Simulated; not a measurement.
# Collinear magnetic orders of Ni in Im-3m, not its usual structure

Wanted: the moments of Ni in Im-3m, not its usual structure and the energy of each order that was tried.

Main program and level: unnamed code; PBEsol; plane-wave spin-polarised DFT, collinear, default PAW files, self-consistent single point.

This is a report of a sequence of runs, with most program output left out.

This is not the structure that Ni takes at ambient pressure and room temperature (fcc); it is a model or a phase of other conditions.

### Step 1. Set-up

It takes space group Im-3m (No. 229, cubic). The conventional cell has a = 2.767 Å, b = 2.767 Å, c = 2.767 Å, α = 90.00°, β = 90.00°, γ = 90.00°. Nearest to Ni lie 8 Ni at 2.40 Å.

### Step 2. Run 1 (ferro +)

The density is converged from the given moments; the state reached depends on that start.

All moments start parallel, the simplest order.

Contents of input.yaml:

```yaml
crystal:
  lattice:
    - [-1.38371547, 1.38371547, 1.38371547]
    - [1.38371547, -1.38371547, 1.38371547]
    - [1.38371547, 1.38371547, -1.38371547]
  atoms:
    - { symbol: Ni, position: [0.0, 0.0, 0.0], spin: 1.0 }
magnetization:
  spin_polarized: true
kpoints:
  mp_grid: { grid: [18, 18, 18] }
hamiltonian:
  xc: pbesol
scf:
  occupations: { method: fermi_dirac, width: 0.1 }
  lower_state_search: "off"
checkpoint:
  write: ground.run
  compress: false
  write_wavefunctions: false
  write_every: 100000
```

Command:

```console
$ dft run input.yaml --threads 4 --pin off --max-ram 8192MiB --backend cpu --events-out ev --progress --plain --runs-dir out
```

It took 1.8 s on 4 threads of Arm Neoverse V1, shared host; peak memory 0.28 GiB; 6.2 s of CPU time.

Site moment by atom:

```
atom  site moment (μB)
 Ni1             0.537
```

The run ends ferromagnetic, with moments up to 0.537 μB.

### Step 3. Run 2 (antiferro q=(1/2,1/2,1/2) +−)

Wavevectors q are in fractions of the reciprocal vectors of the first cell as typed.

Opposed moments come next; the k mesh has the same density, so that energies compare.

This order needs a doubled cell of 2 atoms.

input.yaml, the sections that differ from step 2:

```yaml
crystal:
  lattice:
    - [-2.76743094, 2.76743094, 2.76743094]
    - [0.0, 0.0, 2.76743094]
    - [0.0, 2.76743094, 0.0]
  atoms:
    - { symbol: Ni, position: [0.0, 0.0, 0.0], spin: 1.0 }
    - { symbol: Ni, position: [0.5, 0.0, 0.0], spin: -1.0 }
kpoints:
  mp_grid: { grid: [9, 18, 18] }
# magnetization, hamiltonian, scf, checkpoint: as in step 2
```

Elapsed: 2.1 s, on 4 threads; peak memory 0.34 GiB.

The site moment vanishes on all atoms.

The run ends non-magnetic by the rule used here (no moment over 0.15 μB; the largest is 0.000), 6.38 meV an atom above the first run in free energy.

### Step 4. Order 3, typed as antiferro q=(0,0,1/2) +−

The cell is doubled to 2 atoms to hold this order.

This run holds the same structure in another cell (a 4.793 → 2.397 Å, b 2.767 → 2.397 Å, c 2.767 → 4.793 Å, α 90.0 → 109.5°, β 54.7 → 109.5°, γ 54.7 → 109.5°).

input.yaml, the sections that differ from step 3:

```yaml
crystal:
  lattice:
    - [-1.38371547, 1.38371547, 1.38371547]
    - [1.38371547, -1.38371547, 1.38371547]
    - [2.76743094, 2.76743094, -2.76743094]
  atoms:
    - { symbol: Ni, position: [0.0, 0.0, 0.0], spin: 1.0 }
    - { symbol: Ni, position: [0.0, 0.0, 0.5], spin: -1.0 }
kpoints:
  mp_grid: { grid: [18, 18, 9] }
# magnetization, hamiltonian, scf, checkpoint: as in step 3
```

Elapsed: 8 s, on 4 threads; peak memory 0.52 GiB.

The site moment vanishes on all atoms.

The run ends non-magnetic by the rule used here (no moment over 0.15 μB; the largest is 0.000), 6.38 meV an atom above the first run in free energy.

### Step 5. Energies of the orders

Lowest of the starts tried; no proof of the ground state; «order kept» is no where a typed moment turned over or fell under 0.15 μB. Ranking, by row:

```
                 typed order    final state  order kept  energy over the lowest (meV an atom)  energy (meV a magnetic atom)  largest moment (μB)  net moment (μB a cell)  atoms
                     ferro +  ferromagnetic         yes                                     0                             0                0.537                   0.513      1
    antiferro q=(0,0,1/2) +-   non-magnetic          no                                 6.379                         6.379                    0                       0      2
antiferro q=(1/2,1/2,1/2) +-   non-magnetic          no                                 6.379                         6.379                    0                       0      2
```

### Step 6. What came out

| Item | Value |
| --- | --- |
| lowest state found | ferromagnetic (typed ferro +) |
| largest site moment in that state | 0.537 μB |
| net moment a cell in that state | 0.51 μB |
| next state | non-magnetic, 6.38 meV a magnetic atom higher |

What this shows: Of the runs that finished, the ferromagnetic state from the start «ferro +» lies lowest, with moments up to 0.537 μB, 6.4 meV a magnetic atom below the next, a non-magnetic state. That difference is the free energy gained by forming the moments at this smearing; at zero width it is larger. 2 of 3 starts lost or turned typed moments, so their energies belong to the state reached, not the one typed. These are free energies at a smearing of 0.1 eV; extrapolated to zero width the step to the next state is 9.55 meV a magnetic atom.

What this leaves open: Only free energies at a smearing of 0.1 eV are compared; with states at the Fermi level the differences shift at zero width. Only 2 distinct end states were reached, which is no proof of the ground state: further patterns and wavevectors are not in the ranking. The cell is a computed entry of a database, at its computed volume; whether it is the phase that this substance takes at low temperature was not checked, so the results belong to this structure alone. The program's own search for lower states was off in the run that this rests on.

[Logs and program files are shortened in this print: banners, set-up blocks, solver, clock and traceback lines can be left out without a mark of their own.]

[Logs are printed without paths, hosts, clocks, repeated set-up lines and the standing remarks that a program may print on its own settings, such as how far it seeks lower states.]

[Hosts, paths, dates, database ids (printed as entryN), source tags and the programs' standing remarks are cut or masked in the printed files.]

[Where a cell is said to come from a database of computed structures, the database is the Materials Project.]
